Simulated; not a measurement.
**Lattice dynamics of YAs (Fm-3m)**

Wanted: phonon frequencies of YAs (Fm-3m) and what follows from them.

Main program and level: unnamed code; DFT PBEsol, scalar-relativistic, plane waves, PAW; PAW set soft_1.

Most raw output is cut from this account.

The database entry behind the starting cell differs from later determinations by our own check (about 0.4 % long), so it need not match the best structure at ambient conditions.

### 1. The starting structure

It takes space group Fm-3m (No. 225, cubic). The conventional cell has a = 5.810 Å, b = 5.810 Å, c = 5.810 Å, α = 90.00°, β = 90.00°, γ = 90.00°. Y has 6 As at 2.90 Å nearest. Nearest to As lie 6 Y at 2.90 Å. Farther neighbours are not listed.

### 2. Bringing the structure to rest

The cell and atoms are relaxed, since residual forces and stress would shift the frequencies.

File input.yaml:

```yaml
crystal:
  lattice:
    - [0.0, 2.905, 2.905]
    - [2.905, 0.0, 2.905]
    - [2.905, 2.905, 0.0]
  atoms:
    - { symbol: "Y", position: [0.5, 0.5, 0.5] }
    - { symbol: As, position: [0.0, 0.0, 0.0] }
kpoints:
  mp_grid: { grid: [12, 12, 12] }
hamiltonian:
  xc: pbesol
  pseudopotentials: { kind: paw, paw: { folder: soft_1 }, xc_functional: pbe }
scf:
  occupations: { method: gaussian, width: 0.1 }
output:
  forces: true
  stress: true
  eigenvalues: true
relax:
  adjacent_minimum: "off"
  f_tol: 0.005
  max_steps: 80
  cell: { stress_tol: 0.05 }
```

Command:

```sh
dft run input.yaml --threads 4 --pin off --max-ram 10240MiB --backend cpu --events-out ev --progress --plain --runs-dir out
```

Wall time 4 s (4 threads of Arm Neoverse V2, shared host); peak memory 0.4 GiB; 14 s of CPU time.

Step by step:

| step | energy less that of the first step (eV) | largest force component (eV/Å) | pressure (GPa) | volume (Å³) |
| --- | --- | --- | --- | --- |
| 1 | 0.0000 | 0.0000 | -2.49 | 49.03 |
| 2 | 0.0032 | 0.0000 | 3.15 | 45.82 |
| 3 | -0.0125 | 0.0000 | -0.14 | 47.56 |
| 4 | -0.0125 | 0.0000 | 0.01 | 47.47 |
| 5* | -0.0124 | 0.0000 | 0.01 | 47.47 |

Relaxation steps marked * repeat the geometry before them on a plane-wave basis chosen anew for their cell, so energy and pressure can jump there. Relaxation step 2 was tried and not accepted.

The run keeps the 48 symmetry operations that it works with, so distortions that break them were not tested.

| conventional cell, symmetrised | before | after | change |
| --- | --- | --- | --- |
| a (Å) | 5.810 | 5.748 | -1.1 % |
| b (Å) | 5.810 | 5.748 | -1.1 % |
| c (Å) | 5.810 | 5.748 | -1.1 % |
| volume (Å³/atom) | 24.52 | 23.74 | -3.2 % |

Final coordinates:

```
Y As
1.0
     0.00000    2.87394    2.87394
     2.87394    0.00000    2.87394
     2.87394    2.87394    0.00000
Y As
1 1
Cartesian
  2.8739 2.8739 2.8739
  0.0000 0.0000 0.0000
```

This step gave:

| Item | Value |
| --- | --- |
| pressure | 0.005679 GPa |
| volume per atom | 23.74 Å³ |
| gap on the k-mesh | 0 eV |

In this step the volume went from 24.52 to 23.74 Å³/atom.

### 3. Relaxing to small forces for the phonons

Phonons need a cell at rest on their own settings, so the relaxation is repeated with tight tolerances on forces and stress, using the mesh and the filling of the phonon run that follows.

input.yaml, the sections that differ from step 2:

```yaml
crystal:
  lattice:
    - [0.0, 2.8739422621, 2.8739422621]
    - [2.8739422621, 0.0, 2.8739422621]
    - [2.8739422621, 2.8739422621, 0.0]
  atoms:
    - { symbol: "Y", position: [0.5, 0.5, 0.5] }
    - { symbol: As, position: [0.0, 0.0, 0.0] }
scf:
  occupations: { method: methfessel_paxton, width: 0.2 }
relax:
  adjacent_minimum: "off"
  f_tol: 0.001
  max_steps: 60
  cell: { stress_tol: 0.01 }
# kpoints, hamiltonian, output: as in step 2
```

Elapsed: 3.3 s, on 4 threads; peak memory 0.4 GiB.

Little changed from the start: no atom moved by 0.005 Å and no cell edge by 0.1 %.

Numbers from this step:

| Property | Result |
| --- | --- |
| pressure | -6.72e-5 GPa |

The forces vanish by symmetry and the pressure is 0.000 GPa, within the tolerances set. The cell now holds 23.74 Å³/atom.

### 4. Zone-centre response

The zone centre comes first: it holds the modes that light can see, as far as symmetry allows. No field response is asked, since the mesh shows no gap.

input.yaml, the sections that differ from step 3:

```yaml
crystal:
  lattice:
    - [0.0, 2.8740814687, 2.8740814687]
    - [2.8740814687, 0.0, 2.8740814687]
    - [2.8740814687, 2.8740814687, 0.0]
  atoms:
    - { symbol: "Y", position: [0.5, 0.5, 0.5] }
    - { symbol: As, position: [0.0, 0.0, 0.0] }
output:
  eigenvalues: true
phonons:
  method: dfpt
# kpoints, hamiltonian, scf: as in step 3
# relax: removed
```

Run time: 8.7 s. Hardware: 4 threads; peak memory 0.69 GiB; 32 s of CPU time.

This step gave:

| Property | Result |
| --- | --- |
| sum-rule residual before enforcement | 3.87e-5 eV/Å² |
| point group | m-3m |
| highest optical mode at the zone centre (no LO-TO term) | 188.5 cm⁻¹ |
| lowest optical zone-centre mode | 188.5 cm⁻¹ |

Patterns of degenerate modes are one choice out of their space. Modes at Γ, with each element's share of the kinetic energy:

| mode | frequency (cm⁻¹) | symmetry | Y % | As % |
| --- | --- | --- | --- | --- |
| 1 | 0.0 | acoustic | 54 | 46 |
| 2 | 0.0 | acoustic | 54 | 46 |
| 3 | 0.0 | acoustic | 54 | 46 |
| 4 | 188.5 | T1u | 46 | 54 |
| 5 | 188.5 | T1u | 46 | 54 |
| 6 | 188.5 | T1u | 46 | 54 |

Displacements in mode 5 (188.5 cm⁻¹), the largest set to 1:
```
Y1  -0.84  0.00  0.00
As2  1.00  0.00  0.00
```

Before it was imposed, the acoustic sum rule was missed by 3.9e-5 eV/Å². Small misses are needed for a sound result but don't prove that mesh and cutoff are converged. The lowest optical mode is real, 189 cm⁻¹.

### 5. The dispersion

Stability and thermal properties need the whole zone. Linear response on a 4×4×4 q mesh gives force constants as far as a supercell of that size would.

Changes to input.yaml since step 4:

```diff
@@ -19 +19,8 @@
   method: dfpt
+  qmesh: [4, 4, 4]
+  temperatures: { t_max: 1000, t_step: 50 }
+  qpath:
+    path:
+      - [[0.0, 0.0, 0.0], [0.5, 0.0, 0.5], [0.625, 0.25, 0.625]]
+      - [[0.375, 0.375, 0.75], [0.0, 0.0, 0.0], [0.5, 0.5, 0.5], [0.5, 0.25, 0.75], [0.5, 0.0, 0.5]]
+    npoints: 10
```

The job ended after 4.3 min (4 threads; peak memory 3.1 GiB; 17 min of CPU time).

Numbers from this step:

- sum-rule residual before enforcement: 3.56e-5 eV/Å²
- lowest frequency on the path: 0 cm⁻¹
- highest frequency on the path or at a solved wavevector: 227.5 cm⁻¹
- mean frequency: 154.8 cm⁻¹
- Debye temperature (second moment): 298 K
- logarithmic mean frequency: 147.6 cm⁻¹
- lowest mode on the q mesh (acoustic modes at Γ apart): 65.46 cm⁻¹
- zero-point energy per atom: 28.78 meV
- heat capacity at 300 K: 23.75 J/(mol atoms K)
- vibrational entropy at 300 K: 34.16 J/(mol atoms K)

Frequencies (cm⁻¹) solved at each irreducible wavevector; negative means imaginary. Frequencies by wavevector, by row:

| q in reciprocal lattice units | star | mode 1 | mode 2 | mode 3 | mode 4 | mode 5 | mode 6 |
| --- | --- | --- | --- | --- | --- | --- | --- |
| 0 0 0 | 1 | 0 | 0 | 0 | 188.5 | 188.5 | 188.5 |
| 0 0 0.25 | 8 | 83.4 | 83.4 | 116.9 | 183 | 183 | 224.2 |
| 0 0 -0.5 | 4 | 134.7 | 134.7 | 161.3 | 161.3 | 192.4 | 206.4 |
| 0 0.25 0.25 | 6 | 65.5 | 65.5 | 144.9 | 191 | 191 | 191.5 |
| 0 0.25 -0.5 | 24 | 113.4 | 124.5 | 144 | 177.5 | 190.3 | 204.8 |
| 0 0.25 -0.25 | 12 | 90.3 | 131.4 | 167.1 | 173.7 | 195.7 | 197.9 |
| 0 -0.5 -0.5 | 3 | 94.1 | 94.1 | 120.2 | 180.3 | 180.3 | 202 |
| 0.25 -0.5 -0.25 | 6 | 109.2 | 109.2 | 164.6 | 176.3 | 198.7 | 198.7 |

Interpolated from a 4×4×4 q mesh. Phonon branches along the path, in cm⁻¹:

| point | branch 1 | branch 2 | branch 3 | branch 4 | branch 5 | branch 6 |
| --- | --- | --- | --- | --- | --- | --- |
| Γ | 0 | 0 | 0 | 188 | 188 | 188 |
| halfway | 66 | 66 | 145 | 191 | 191 | 192 |
| X | 94 | 94 | 120 | 180 | 180 | 202 |
| halfway | 102 | 108 | 119 | 180 | 189 | 202 |
| U | 114 | 120 | 138 | 175 | 200 | 201 |
| jump to K | 114 | 120 | 138 | 175 | 200 | 201 |
| halfway | 75 | 106 | 140 | 176 | 196 | 212 |
| Γ | 0 | 0 | 0 | 188 | 188 | 188 |
| halfway | 83 | 83 | 117 | 183 | 183 | 224 |
| L | 135 | 135 | 161 | 161 | 192 | 206 |
| halfway | 124 | 128 | 161 | 169 | 197 | 200 |
| W | 109 | 109 | 165 | 176 | 199 | 199 |
| halfway | 100 | 117 | 126 | 184 | 189 | 201 |
| X | 94 | 94 | 120 | 180 | 180 | 202 |

The phonon density of states has structure finer than the step of the table below, so its rows give means over 5 cm⁻¹, whole bins alone (the curve runs from 1 to 227 cm⁻¹). Peaks (cm⁻¹: height): 133.0: 0.0445, 161.0: 0.0672, 191.0: 0.0848, 199.0: 0.133.

Tetrahedra on a 20×20×20 mesh, mean over bins of 2 cm-1. Interpolated from a 4×4×4 q mesh. Table of phonon density of states by wavenumber; means over each step:

| wavenumber (cm⁻¹) | phonon density of states (1/cm⁻¹/cell) |
| --- | --- |
| 5 | 1.7e-5 |
| 10 | 6.2e-5 |
| 15 | 1.4e-4 |
| 20 | 3.9e-4 |
| 25 | 5.9e-4 |
| 30 | 9.4e-4 |
| 35 | 0.00138 |
| 40 | 0.00192 |
| 45 | 0.00260 |
| 50 | 0.00354 |
| 55 | 0.00464 |
| 60 | 0.00608 |
| 65 | 0.00772 |
| 70 | 0.00970 |
| 75 | 0.0120 |
| 80 | 0.0146 |
| 85 | 0.0177 |
| 90 | 0.0220 |
| 95 | 0.0288 |
| 100 | 0.0327 |
| 105 | 0.0356 |
| 110 | 0.0391 |
| 115 | 0.0414 |
| 120 | 0.0419 |
| 125 | 0.0400 |
| 130 | 0.0410 |
| 135 | 0.0365 |
| 140 | 0.0150 |
| 145 | 0.0149 |
| 150 | 0.0193 |
| 155 | 0.0286 |
| 160 | 0.0541 |
| 165 | 0.0333 |
| 170 | 0.0323 |
| 175 | 0.0628 |
| 180 | 0.0759 |
| 185 | 0.0749 |
| 190 | 0.0784 |
| 195 | 0.0739 |
| 200 | 0.0950 |
| 205 | 0.0384 |
| 210 | 0.0259 |
| 215 | 0.0184 |
| 220 | 0.0109 |

The partial phonon density of states has structure finer than the step of the table below, so its rows give means over 5 cm⁻¹, whole bins alone (the curve runs from -10 to 244 cm⁻¹). Peaks (cm⁻¹: height): As 101.9: 0.0157, 162.7: 0.0314, 199.4: 0.0569; Y 133.9: 0.0354, 161.1: 0.0244, 199.4: 0.0448.

Phonopy on the run's constants, 17x17x17 mesh, Gaussian sigma 2.0 cm-1. Interpolated from a 4×4×4 q mesh. Partial phonon density of states against wavenumber; means over each step; values in 1/cm⁻¹/cell:

| wavenumber (cm⁻¹) | As | Y |
| --- | --- | --- |
| -5 | 6.0e-6 | 7.1e-6 |
| 0 | 4.0e-5 | 4.8e-5 |
| 5 | 8.5e-6 | 8.8e-6 |
| 10 | 0 | 0 |
| 15 | 3.2e-5 | 3.7e-5 |
| 20 | 3.4e-4 | 4.1e-4 |
| 25 | 2.3e-4 | 2.7e-4 |
| 30 | 3.2e-4 | 3.9e-4 |
| 35 | 8.1e-4 | 9.9e-4 |
| 40 | 9.6e-4 | 0.00118 |
| 45 | 9.2e-4 | 0.00114 |
| 50 | 0.00166 | 0.00207 |
| 55 | 0.00226 | 0.00287 |
| 60 | 0.00266 | 0.00341 |
| 65 | 0.00338 | 0.00436 |
| 70 | 0.00420 | 0.00556 |
| 75 | 0.00516 | 0.00687 |
| 80 | 0.00630 | 0.00844 |
| 85 | 0.00795 | 0.0110 |
| 90 | 0.00885 | 0.0122 |
| 95 | 0.0122 | 0.0169 |
| 100 | 0.0137 | 0.0198 |
| 105 | 0.0139 | 0.0207 |
| 110 | 0.0145 | 0.0228 |
| 115 | 0.0154 | 0.0262 |
| 120 | 0.0144 | 0.0266 |
| 125 | 0.0124 | 0.0284 |
| 130 | 0.00888 | 0.0290 |
| 135 | 0.00790 | 0.0305 |
| 140 | 0.00532 | 0.0123 |
| 145 | 0.00628 | 0.00838 |
| 150 | 0.00881 | 0.0108 |
| 155 | 0.0126 | 0.0150 |
| 160 | 0.0250 | 0.0225 |
| 165 | 0.0263 | 0.0132 |
| 170 | 0.0285 | 0.00911 |
| 175 | 0.0428 | 0.0163 |
| 180 | 0.0478 | 0.0262 |
| 185 | 0.0465 | 0.0300 |
| 190 | 0.0443 | 0.0299 |
| 195 | 0.0472 | 0.0322 |
| 200 | 0.0491 | 0.0397 |
| 205 | 0.0203 | 0.0212 |
| 210 | 0.0119 | 0.0128 |
| 215 | 0.00919 | 0.00953 |
| 220 | 0.00549 | 0.00571 |
| 225 | 0.00260 | 0.00273 |
| 230 | 3.6e-4 | 3.8e-4 |
| 235 | 2.0e-6 | 2.0e-6 |

Second derivatives of the energy by pair, one row for each kind of neighbour of each atom listed. Each entry sums the pair over the periodic images of the supercell that the q mesh stands for, and in a polar crystal it holds the long-range dipole part too. Force constants by pair, by row:

| atom | neighbour | distance (Å) | third of the trace (eV/Å²) | along the pair's line (eV/Å²) |
| --- | --- | --- | --- | --- |
| Y1 | itself | 0 | 7.756 | – |
| Y1 | As | 2.874 | -0.9957 | -2.239 |
| Y1 | Y | 4.065 | -0.1178 | -0.8162 |
| Y1 | As | 4.978 | -0.0519 | -0.0296 |
| Y1 | Y | 5.748 | -0.1563 | -0.4325 |
| Y1 | As | 6.427 | 0.0437 | 0.1506 |
| Y1 | Y | 7.04 | 0.0111 | 0.0139 |
| As2 | itself | 0 | 7.661 | – |
| As2 | Y | 2.874 | -0.9957 | -2.239 |
| As2 | As | 4.065 | -0.0883 | -0.4533 |
| As2 | Y | 4.978 | -0.0519 | -0.0296 |
| As2 | As | 5.748 | -0.1476 | -0.4049 |
| As2 | Y | 6.427 | 0.0437 | 0.1506 |
| As2 | As | 7.04 | 0.0081 | 0.0032 |

Harmonic thermodynamic functions per atom, from the density of states. Interpolated from a 4×4×4 q mesh. Thermodynamic functions, by row:

| T (K) | F_vib (meV/atom) | S (J/mol-atom/K) | C_V (J/mol-atom/K) |
| --- | --- | --- | --- |
| 0 | 28.78 | 0 | 0 |
| 50 | 28.42 | 2.718 | 6.901 |
| 100 | 24.94 | 10.93 | 16.66 |
| 200 | 5.95 | 24.77 | 22.38 |
| 300 | -24.87 | 34.16 | 23.75 |
| 400 | -64.02 | 41.07 | 24.26 |
| 500 | -109.5 | 46.51 | 24.5 |
| 600 | -160.1 | 50.99 | 24.64 |
| 700 | -215 | 54.8 | 24.72 |
| 800 | -273.5 | 58.1 | 24.77 |
| 900 | -335.3 | 61.02 | 24.81 |
| 1000 | -399.9 | 63.64 | 24.83 |

Harmonic mean-square displacement, third of the trace. Interpolated from a 4×4×4 q mesh. Mean square displacements, by row:

| T (K) | Y1 U_eq (Å²) | As2 U_eq (Å²) |
| --- | --- | --- |
| 0 | 0.00144 | 0.00154 |
| 100 | 0.00222 | 0.00225 |
| 300 | 0.00555 | 0.00546 |
| 600 | 0.01087 | 0.01065 |

Symmetry leaves 8 wavevectors to solve. The lowest mode among them, the acoustic zeros apart, lies at q = (0, 0.25, 0.25) and is real, 65.5 cm⁻¹.

### 6. What came out

```yaml
space_group_after_relaxation_within_0p01_a: Fm-3m
volume_per_atom: 23.7 Å³
electronic_character: no gap on this mesh
highest_optical_mode_at_the_zone_centre_no_lo_to_term: 189 cm⁻¹
lowest_optical_zone_centre_mode: 189 cm⁻¹
lowest_mode_on_the_q_mesh_acoustic_modes_at_gamma_apart: 65.5 cm⁻¹
highest_frequency_on_the_path_or_at_a_solved_wavevector: 228 cm⁻¹
zero_point_energy_per_atom: 28.8 meV
heat_capacity_at_300_k: 23.8 J/(mol atoms K)
vibrational_entropy_at_300_k: 34.2 J/(mol atoms K)
debye_temperature_second_moment: 298 K
imaginary_modes_on_the_4x4x4_q_mesh: none
```

What this shows: The structure is a minimum as far as tested: no mode is imaginary at the 8 irreducible wavevectors of the 4×4×4 mesh, and the softest away from the acoustic zeros lies at 65 cm⁻¹. The optical modes at Γ form one degenerate level at 189 cm⁻¹. With no gap, or one that is small against the smearing, the frequencies hang on the k mesh and the smearing, most of all near Kohn anomalies. The PAW files were made for PBE and serve the other functionals too. These are harmonic frequencies at zero temperature: anharmonic shifts, linewidths and thermal expansion are left out.

[Logs are printed without paths, hosts, clocks, repeated set-up lines and the standing remarks that a program may print on its own settings, such as how far it seeks lower states.]

[Hosts, paths, dates, database ids (printed as entryN), source tags and the programs' standing remarks are cut or masked in the printed files.]
